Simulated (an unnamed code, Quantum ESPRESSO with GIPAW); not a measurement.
# From a shielding tensor to span, skew and asymmetry: 13C in Y2CN2O2

A GIPAW calculation (PBEsol, plane-wave PAW, Quantum ESPRESSO with GIPAW in a patched development version; no macroscopic shape term) gives this shielding tensor, in ppm and Cartesian axes, for one C site of Y2CN2O2 (atom 13; CN2; site symmetry -6m2):

```
    -83.79        0.00        0.00
      0.00      -83.79        0.00
      0.00        0.00      251.85
```

The cell is the P6_3/mmc form of a database entry, atoms relaxed, static and at 0 K.

Reference lines, from the same functional and files: 13C: δ = (162.2 − σ), zero at TMS, fitted to 6 measured values, from C, KHCO3, Li2CO3, MgCO3, Na2CO3 and SiC, with a scatter of 0.77 ppm r.m.s., on σ without the shape term. Kinds of site that fitted badly were split off after the misses were seen, so the scatter is that of the points kept.

**Task.** Find the isotropic shielding, the principal values, span and skew, and the reduced anisotropy and asymmetry, and turn them into shifts.

1. The isotropic value is a third of the trace: (-83.79 − 83.79 + 251.85) / 3 = 28.1 ppm.

2. Line positions depend to first order on the symmetric part alone, (σ + σᵀ)/2, which here differs from the tensor by rounding at most. Less the isotropic value it is

```
   -111.88        0.00        0.00
      0.00     -111.88        0.00
      0.00        0.00      223.76
```

3. For this traceless matrix D, let p = tr(D²)/6 = 12517 and q = det(D)/2 = 1400417. With φ = arccos(q / p^(3/2)) / 3 = 0.00°, the eigenvalues are 2√p cos(φ + 120°·m): 223.8, -111.9 and -111.9. So σ11 = -83.8, σ22 = -83.8 and σ33 = 251.8 ppm.

4. Span Ω = σ33 − σ11 = 335.6 ppm. Skew κ = 3(σ_iso − σ22)/Ω = 1.00.

5. In the Haeberlen order, zz is the value farthest from σ_iso (251.8), yy the nearest (-83.8). The reduced anisotropy is σ_zz − σ_iso = 223.8 ppm and η = (σ_yy − σ_xx)/(σ_zz − σ_iso) = 0.00. η = 0 and κ = ±1 follow from the axis through the site.

6. On the shift scale δ = (162.2 − σ): δ_iso = 134.1 ppm, δ11 = 246.0, δ22 = 246.0, δ33 = -89.6 ppm. From the shielding alone, a static powder pattern of a rigid site has its edges at δ11 and δ33 and its peak at δ22. The line's scatter, 0.77 ppm, is the least error to expect on δ_iso.

Measured cost of this study's runs, whether or not they are used above (PBEsol, Y2CN2O2, 14 atoms, k-mesh 6×6×2, cutoff 55 Ry), all on 4 MPI ranks of Arm Neoverse V2, shared host:

| program | run | wall time |
| --- | --- | --- |
| Quantum ESPRESSO's pw.x | SCF | 92 s |
| Quantum ESPRESSO's gipaw.x | NMR shieldings | 19 min |

Each time is that of one step. Some steps read the files of earlier runs, which need not all be listed here.

[Banner, clock, file and message-heading lines were taken out of the pw.x and gipaw.x logs.]

[Logs are printed without paths, hosts, clocks, repeated set-up lines and the standing remarks that a program may print on its own settings, such as how far it seeks lower states.]

[Hosts, paths, dates, database ids (printed as entryN), source tags and the programs' standing remarks are cut or masked in the printed files.]

[This study's Quantum ESPRESSO runs used a patched development version (8.0dev).]
